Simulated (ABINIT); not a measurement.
## PbS (R3m): RPA correlation energy against the basis

Wanted: RPA correlation energy of PbS (R3m), with cost.

Method: LDA and many-body steps on it, plane waves, in ABINIT 10.8.3.

## 1. The structure

The structure is trigonal, space group R3m (No. 160). Conventional cell: a = 4.225 Å, b = 4.225 Å, c = 10.356 Å, α = 90.00°, β = 90.00°, γ = 120.00°. Nearest to Pb lie 6 S at 2.96 to 3.02 Å. S has 6 Pb at 2.96 to 3.02 Å nearest. Farther neighbours and most contacts between anions are not listed.

The cell and positions are those that the Materials Project relaxed with its own functionals (PBE, PBE+U or r2SCAN), kept fixed. This is not the form that PbS usually takes at ambient conditions. Spin-orbit coupling is left out unless a step names it.

## 2. Empty states on the mesh, 4×4×4 mesh, 310 bands

This step: ABINIT 10.8.3; DFT, LDA, plane waves, norm-conserving pseudopotentials.

The sums over transitions need many empty states on a uniform mesh; this step solves for them.

Contents of run.abi:

```
acell 3*1.0 Angstrom
rprim 
  2.112661705785 1.219745804520 3.451916251808
  -2.112661705785 1.219745804520 3.451916251808
  0.000000000000 -2.439491609106 3.451916251784
ntypat 2
znucl 82 16
natom 2
typat 1 2
xred 
  0.980565780000 0.980565780000 0.980565780000
  0.475035550000 0.475035550000 0.475035550000
pp_dirpath "pseudos"
pseudos "Pb.upf, S.upf"
ecut 24
ngkpt 4 4 4
nshiftk 1
shiftk 0 0 0
kptopt 1
chksymbreak 0
irdden 1
istwfk *1
nband 310
prtvol 0
optdriver 6
gwr_task "HDIAGO"
paral_kgb 0
occopt 1
indata_prefix "in"
outdata_prefix "out"
tmpdata_prefix "tmp"
```

Run with:

```sh
$ OMP_NUM_THREADS=1 mpirun -n 4 abinit run.abi > log
```

Output:

```text
.Version 10.8.3 of ABINIT. v10.8.2 released Aug 2026.

 Symmetries : space group R3 m (#160); Bravais hR (rhombohedral)
[... echo of the input left out ...]
== DATASET  1 ==================================================================
-   mpi_nproc: 4, omp_nthreads: 1 (-1 if OMP is not activated)

--- !DatasetInfo
iteration_state: {dtset: 1, }
dimensions: {natom: 2, nkpt: 13, mband: 310, nsppol: 1, nspinor: 1, nspden: 1, mpw: 2085, }
cutoff_energies: {ecut:  24.0, pawecutdg:  -1.0, }
electrons: {nelect:   2.00000000E+01, charge:   0.00000000E+00, occopt:   1.00000000E+00, tsmear:   1.00000000E-02, }

.Using double precision arithmetic; gwpc =  8

- Reading GS density from: in_DEN

--- Pseudopotential description ------------------------------------------------
- Pb Generated using ONCVPSP code by D. R. Hamann
- 82.00000  14.00000  180309                  znucl, zion, pspdat
12 -1012 2 -1 1638                            pspcod,pspxc,lmax,lloc,mmax
     nproj     2     2     2
  pspatm : epsatm=   44.14136491
         --- l  ekb(1:nproj) -->
             0    6.261251    1.210156
             1    4.271695    0.573698
             2   -3.250355   -0.847110
 pspatm: atomic psp has been read  and splines computed

- S Generated using ONCVPSP code by D. R. Hamann
- 16.00000   6.00000  180309                  znucl, zion, pspdat
12 -1012 2 -1 1132                            pspcod,pspxc,lmax,lloc,mmax
     nproj     2     2     2
  pspatm : epsatm=    8.64647033
         --- l  ekb(1:nproj) -->
             0    6.829465    0.577472
             1    3.264508    0.889325
             2   -2.858321   -0.603195
 pspatm: atomic psp has been read  and splines computed

   1.05575670E+03                                ecore*ucvol(ha*bohr**3)
--------------------------------------------------------------------------------

 Total charge density [el/Bohr^3]
)     Maximum=    7.8815E-01  at reduced coord.    0.0833    0.8889    0.9167
)     Minimum=    1.4440E-03  at reduced coord.    0.4722    0.4722    0.4722
   Integrated=    2.0000E+01
- WARNING: Using ScaLAPACK for diagonalization, but ELPA library is highly recommended for both efficiency and memory reasons.
- WARNING: Using ScaLAPACK for diagonalization, but ELPA library is highly recommended for both efficiency and memory reasons.
- WARNING: Using ScaLAPACK for diagonalization, but ELPA library is highly recommended for both efficiency and memory reasons.
- WARNING: Using ScaLAPACK for diagonalization, but ELPA library is highly recommended for both efficiency and memory reasons.

 === KS gaps after direct diagonalization ===
 Direct band gap semiconductor
 Fundamental gap:     0.338 (eV)
   VBM:     3.989 (eV) at k: [ 5.0000E-01,  0.0000E+00,  0.0000E+00]
   CBM:     4.327 (eV) at k: [ 5.0000E-01,  0.0000E+00,  0.0000E+00]
 Direct gap:         0.338 (eV) at k: [ 5.0000E-01,  0.0000E+00,  0.0000E+00]

== END DATASET(S) ==============================================================
================================================================================

 -outvars: echo values of variables after computation  --------
           etotal      0.0000000000E+00
            nband         310
             nkpt          13
          spgroup         160
 [... the other variables as echoed above ...]

 Calculation completed.
```

Elapsed: 35 s, on 4 MPI ranks of Arm Neoverse V1, shared host; peak memory 1.2 GiB.

This step gave:

```
gap                                                           : 0.3383 eV
k of the valence top                                          : 0.5, 0, 0
k of the conduction bottom                                    : 0.5, 0, 0
least direct gap                                              : 0.3383 eV
k points computed                                             : 13
lowest point of the top converged band, above the valence top : 166.4315 eV
```

On this mesh the gap is 0.338 eV.

The density comes from a self-consistent run that is not shown.

## 3. RPA energy: 4×4×4 mesh, 58 bands, screening to 65.3 eV

The RPA dielectric matrix is built and inverted for each q.

This step: RPA screening on LDA, plane waves, norm-conserving pseudopotentials.

run.abi: that of step 2 with these lines changed.

```diff
@@ -20,10 +20,15 @@
 chksymbreak 0
-irdden 1
 istwfk *1
-nband 310
-prtvol 0
-optdriver 6
-gwr_task "HDIAGO"
-paral_kgb 0
 occopt 1
+irdwfk 1
+optdriver 3
+nband 58
+ecuteps 2.4
+inclvkb 2
+awtr 1
+symchi 1
+gwcalctyp 1
+nfreqre 0
+nfreqim 8
+gwrpacorr 1
 indata_prefix "in"
```

Output:

```text
.Version 10.8.3 of ABINIT. v10.8.2 released Aug 2026.

 Symmetries : space group R3 m (#160); Bravais hR (rhombohedral)
[... echo of the input left out ...]
== DATASET  1 ==================================================================
-   mpi_nproc: 4, omp_nthreads: 1 (-1 if OMP is not activated)

--- !DatasetInfo
iteration_state: {dtset: 1, }
dimensions: {natom: 2, nkpt: 13, mband: 58, nsppol: 1, nspinor: 1, nspden: 1, mpw: 2085, }
cutoff_energies: {ecut:  24.0, pawecutdg:  -1.0, }
electrons: {nelect:   2.00000000E+01, charge:   0.00000000E+00, occopt:   1.00000000E+00, tsmear:   1.00000000E-02, }

 SCREENING: Calculation of the susceptibility and dielectric matrices

 Based on a program developped by R.W. Godby, V. Olevano, G. Onida, and L. Reining.
 Incorporated in ABINIT by V. Olevano, G.-M. Rignanese, and M. Torrent.
.Using double precision arithmetic ; gwpc =  8

[... cell and pseudopotentials left out ...]
--------------------------------------------------------------------------------

 ==== K-mesh for the wavefunctions ====
 Number of points in the irreducible wedge :    13
[... list of points left out ...]
 Together with  6 symmetry operations and time-reversal symmetry
 yields    64 points in the full Brillouin Zone.

 ==== Q-mesh for the screening function ====
 Number of points in the irreducible wedge :    13
[... list of points left out ...]
 Together with  6 symmetry operations and time-reversal symmetry
 yields    64 points in the full Brillouin Zone.

 setmesh: FFT mesh size selected  =    24x   24x   24
          total number of points  =        13824

 vcoul_init : cutoff-mode = AUXILIARY_FUNCTION
 q-points for optical limit:   1
     1)      0.000010    0.000020    0.000030

- screening: taking advantage of time-reversal symmetry
- Maximum band index for partially occupied states nbvw = 10
- Remaining bands to be divided among processors   nbcw = 48
- Number of bands treated by each node ~12

 Number of electrons calculated from density =   20.0000; Expected =   20.0000
 average of density, n =  0.055529
 r_s =    1.6260
 omega_plasma =   22.7309 [eV]

 calculating chi0 at frequencies [eV] :
  1    0.000000E+00    0.000000E+00
  2    0.000000E+00    1.343289E+03
  3    0.000000E+00    2.404413E+02
[...]
8    0.000000E+00    3.079585E+00
  9    0.000000E+00    5.512287E-01

--------------------------------------------------------------------------------
  q-point number  1        q = ( 0.000000, 0.000000, 0.000000) [r.l.u.]
--------------------------------------------------------------------------------
[... chi0 elements left out ...]
  [... further frequencies ...]

 For q-point:  0.000010 0.000020 0.000030
  dielectric constant =  67.7642
  dielectric constant without local fields =  73.5890

  Average fulfillment of the sum rule on Im[epsilon] for q-point    1 :     67.67  [%]
[... wings left out ...]
  q-point number  2        q = ( 0.250000, 0.000000, 0.000000) [r.l.u.]
--------------------------------------------------------------------------------
[... chi0 elements left out ...]
  [... further frequencies ...]

  Average fulfillment of the sum rule on Im[epsilon] for q-point    2 :     95.24  [%]

 [... 11 further q-points ...]
```

The job ended after 18 s (4 MPI ranks; peak memory 0.55 GiB).

Numbers from this step:

```yaml
eps_infinity_with_local_fields_on_this_mesh_along_the_program_s_q_direction: 67.76
the_same_without_local_fields: 73.59
plasma_frequency: 22.73 eV
plane_waves_in_the_screening_matrix: 59
rpa_correlation_energy: -16.25 eV
```

Local fields lower ε∞ by 8 %. On a Γ-centred mesh this coarse the value itself is usually too large, while a short band sum pulls it down.

## 4. RPA energy: 4×4×4 mesh, 113 bands, screening to 108.8 eV

run.abi: that of step 3 with these lines changed.

```diff
@@ -24,4 +24,4 @@
 optdriver 3
-nband 58
-ecuteps 2.4
+nband 113
+ecuteps 4
 inclvkb 2
```

Output:

```text
.Version 10.8.3 of ABINIT. v10.8.2 released Aug 2026.

 Symmetries : space group R3 m (#160); Bravais hR (rhombohedral)
[... echo of the input left out ...]
== DATASET  1 ==================================================================
-   mpi_nproc: 4, omp_nthreads: 1 (-1 if OMP is not activated)

--- !DatasetInfo
iteration_state: {dtset: 1, }
dimensions: {natom: 2, nkpt: 13, mband: 113, nsppol: 1, nspinor: 1, nspden: 1, mpw: 2085, }
cutoff_energies: {ecut:  24.0, pawecutdg:  -1.0, }
electrons: {nelect:   2.00000000E+01, charge:   0.00000000E+00, occopt:   1.00000000E+00, tsmear:   1.00000000E-02, }

 SCREENING: Calculation of the susceptibility and dielectric matrices

 Based on a program developped by R.W. Godby, V. Olevano, G. Onida, and L. Reining.
 Incorporated in ABINIT by V. Olevano, G.-M. Rignanese, and M. Torrent.
.Using double precision arithmetic ; gwpc =  8

[... cell and pseudopotentials left out ...]
--------------------------------------------------------------------------------

 ==== K-mesh for the wavefunctions ====
 Number of points in the irreducible wedge :    13
[...]
- Number of bands treated by each node ~25

 Number of electrons calculated from density =   20.0000; Expected =   20.0000
 average of density, n =  0.055529
 r_s =    1.6260
 omega_plasma =   22.7309 [eV]

 calculating chi0 at frequencies [eV] :
  1    0.000000E+00    0.000000E+00
  2    0.000000E+00    1.343289E+03
  3    0.000000E+00    2.404413E+02
[...]
8    0.000000E+00    3.079585E+00
  9    0.000000E+00    5.512287E-01

--------------------------------------------------------------------------------
  q-point number  1        q = ( 0.000000, 0.000000, 0.000000) [r.l.u.]
--------------------------------------------------------------------------------
[... chi0 elements left out ...]
  [... further frequencies ...]

 For q-point:  0.000010 0.000020 0.000030
  dielectric constant =  67.4118
  dielectric constant without local fields =  73.6160

  Average fulfillment of the sum rule on Im[epsilon] for q-point    1 :     96.11  [%]
[... wings left out ...]
  q-point number  2        q = ( 0.250000, 0.000000, 0.000000) [r.l.u.]
--------------------------------------------------------------------------------
[... chi0 elements left out ...]
  [... further frequencies ...]

  Average fulfillment of the sum rule on Im[epsilon] for q-point    2 :    124.04  [%]

 [... 11 further q-points ...]
```

The job ended after 53 s (4 MPI ranks; peak memory 0.8 GiB; 3.5 min of CPU time).

This step gave:

```yaml
eps_infinity_with_local_fields_on_this_mesh_along_the_program_s_q_direction: 67.41
the_same_without_local_fields: 73.62
plasma_frequency: 22.73 eV
plane_waves_in_the_screening_matrix: 137
rpa_correlation_energy: -22.81 eV
```

## 5. RPA energy: 4×4×4 mesh, 200 bands, screening to 163.3 eV

run.abi: that of step 4 with these lines changed.

```diff
@@ -24,4 +24,4 @@
 optdriver 3
-nband 113
-ecuteps 4
+nband 200
+ecuteps 6
 inclvkb 2
```

Output:

```text
.Version 10.8.3 of ABINIT. v10.8.2 released Aug 2026.

 Symmetries : space group R3 m (#160); Bravais hR (rhombohedral)
[... echo of the input left out ...]
== DATASET  1 ==================================================================
-   mpi_nproc: 4, omp_nthreads: 1 (-1 if OMP is not activated)

--- !DatasetInfo
iteration_state: {dtset: 1, }
dimensions: {natom: 2, nkpt: 13, mband: 200, nsppol: 1, nspinor: 1, nspden: 1, mpw: 2085, }
cutoff_energies: {ecut:  24.0, pawecutdg:  -1.0, }
[...]
[... chi0 elements left out ...]
  [... further frequencies ...]

 For q-point:  0.000010 0.000020 0.000030
  dielectric constant =  67.4412
  dielectric constant without local fields =  73.6258

  Average fulfillment of the sum rule on Im[epsilon] for q-point    1 :    122.88  [%]
[... wings left out ...]
  q-point number  2        q = ( 0.250000, 0.000000, 0.000000) [r.l.u.]
--------------------------------------------------------------------------------
[... chi0 elements left out ...]
  [... further frequencies ...]

  Average fulfillment of the sum rule on Im[epsilon] for q-point    2 :    149.24  [%]

 [... 11 further q-points ...]
```

Run time: 4 min. Hardware: 4 MPI ranks; peak memory 1.3 GiB; 16 min of CPU time.

This step gave:

* ε∞ with local fields, on this mesh, along the program's q direction: 67.44
* the same without local fields: 73.63
* plasma frequency: 22.73 eV
* plane waves in the screening matrix: 259
* RPA correlation energy: -28.81 eV

## 6. RPA energy: 4×4×4 mesh, 302 bands, screening to 215 eV

run.abi: that of step 5 with these lines changed.

```diff
@@ -24,4 +24,4 @@
 optdriver 3
-nband 200
-ecuteps 6
+nband 302
+ecuteps 7.9
 inclvkb 2
```

Output:

```text
.Version 10.8.3 of ABINIT. v10.8.2 released Aug 2026.

 Symmetries : space group R3 m (#160); Bravais hR (rhombohedral)
[... echo of the input left out ...]
== DATASET  1 ==================================================================
-   mpi_nproc: 4, omp_nthreads: 1 (-1 if OMP is not activated)

--- !DatasetInfo
iteration_state: {dtset: 1, }
dimensions: {natom: 2, nkpt: 13, mband: 302, nsppol: 1, nspinor: 1, nspden: 1, mpw: 2085, }
cutoff_energies: {ecut:  24.0, pawecutdg:  -1.0, }
[...]
[... chi0 elements left out ...]
  [... further frequencies ...]

 For q-point:  0.000010 0.000020 0.000030
  dielectric constant =  67.4366
  dielectric constant without local fields =  73.6278

  Average fulfillment of the sum rule on Im[epsilon] for q-point    1 :    135.25  [%]
[... wings left out ...]
  q-point number  2        q = ( 0.250000, 0.000000, 0.000000) [r.l.u.]
--------------------------------------------------------------------------------
[... chi0 elements left out ...]
  [... further frequencies ...]

  Average fulfillment of the sum rule on Im[epsilon] for q-point    2 :    159.86  [%]

 [... 11 further q-points ...]
```

Elapsed: 12 min, on 4 MPI ranks; peak memory 1.9 GiB.

Numbers from this step:

| Quantity | Value |
| --- | --- |
| ε∞ with local fields, on this mesh, along the program's q direction | 67.44 |
| the same without local fields | 73.63 |
| plasma frequency | 22.73 eV |
| plane waves in the screening matrix | 387 |
| RPA correlation energy | -31.61 eV |

## 7. RPA energy: 4×4×4 mesh, 113 bands, screening to 136.1 eV, 2 frequencies

run.abi: that of step 6 with these lines changed.

```diff
@@ -24,4 +24,4 @@
 optdriver 3
-nband 302
-ecuteps 7.9
+nband 113
+ecuteps 5
 inclvkb 2
@@ -31,3 +31,3 @@
 nfreqre 0
-nfreqim 8
+nfreqim 2
 gwrpacorr 1
```

Output:

```text
.Version 10.8.3 of ABINIT. v10.8.2 released Aug 2026.

 Symmetries : space group R3 m (#160); Bravais hR (rhombohedral)
[... echo of the input left out ...]
== DATASET  1 ==================================================================
-   mpi_nproc: 4, omp_nthreads: 1 (-1 if OMP is not activated)

--- !DatasetInfo
iteration_state: {dtset: 1, }
dimensions: {natom: 2, nkpt: 13, mband: 113, nsppol: 1, nspinor: 1, nspden: 1, mpw: 2085, }
cutoff_energies: {ecut:  24.0, pawecutdg:  -1.0, }
[...]
[... chi0 elements left out ...]
  [... further frequencies ...]

 For q-point:  0.000010 0.000020 0.000030
  dielectric constant =  67.4043
  dielectric constant without local fields =  73.6160

  Average fulfillment of the sum rule on Im[epsilon] for q-point    1 :     95.28  [%]
[... wings left out ...]
  q-point number  2        q = ( 0.250000, 0.000000, 0.000000) [r.l.u.]
--------------------------------------------------------------------------------
[... chi0 elements left out ...]
  [... further frequencies ...]

  Average fulfillment of the sum rule on Im[epsilon] for q-point    2 :    123.64  [%]

 [... 11 further q-points ...]
```

Run time: 43 s. Hardware: 4 MPI ranks; peak memory 0.79 GiB.

Numbers from this step:

* ε∞ with local fields, on this mesh, along the program's q direction: 67.40
* the same without local fields: 73.62
* plasma frequency: 22.73 eV
* plane waves in the screening matrix: 181
* RPA correlation energy: -22.86 eV

## 8. The rungs together

Times are wall times on 4 MPI ranks of Arm Neoverse V1, shared host, good to a factor of about two.

| bands | cutoff (eV) | plane waves | frequencies | E_c (eV/atom) | time |
| --- | --- | --- | --- | --- | --- |
| 58 | 65.3 | 59 | 8 | -8.123 | 18 s |
| 113 | 108.8 | 137 | 8 | -11.406 | 53 s |
| 200 | 163.3 | 259 | 8 | -14.405 | 4 min |
| 302 | 215 | 387 | 8 | -15.804 | 12 min |
| 113 | 136.1 | 181 | 2 | -11.428 | 43 s |

## 9. Outcome

| Property | Result |
| --- | --- |
| 4×4×4 mesh, 58 bands, screening to 65.3 eV | -8.123 eV/atom |
| 4×4×4 mesh, 113 bands, screening to 108.8 eV | -11.406 eV/atom |
| 4×4×4 mesh, 200 bands, screening to 163.3 eV | -14.405 eV/atom |
| 4×4×4 mesh, 302 bands, screening to 215 eV | -15.804 eV/atom |
| limit by the two highest rungs | -18.54 eV/atom |

**Reading.** Rows off the diagonal of bands and cutoff are checks and stay out of the ladder. The energy is still falling: −1.398 eV/atom over the last rung. A line in cutoff^(−3/2) puts the limit near -18.54 eV/atom, 17 % beyond the top rung; the pair below gives -17.98, so the estimate is rough. The value holds the valence electrons of these pseudopotentials alone, on one mesh; differences between structures converge far faster than the total.

[Paths, hosts, dates, memory and timing lines, banners, echoed tables and standing remarks are left out of the program output.]

[Logs are printed without paths, hosts, clocks, repeated set-up lines and the standing remarks that a program may print on its own settings, such as how far it seeks lower states.]

[Runs of the session that timed out or met a known fault of the program may be left out.]

[Hosts, paths, dates, database ids (printed as entryN), source tags and the programs' standing remarks are cut or masked in the printed files.]

[G0W0 gaps are taken among the corrected bands and points alone; a level outside them can change the order at an edge.]

[Where the unnamed code stands beside ABINIT at settings called matched, ABINIT's density can come from a denser mesh and the files from another edition; pairs whose starting gaps differed by over 0.03 eV were left out, so agreement reads better than it is.]
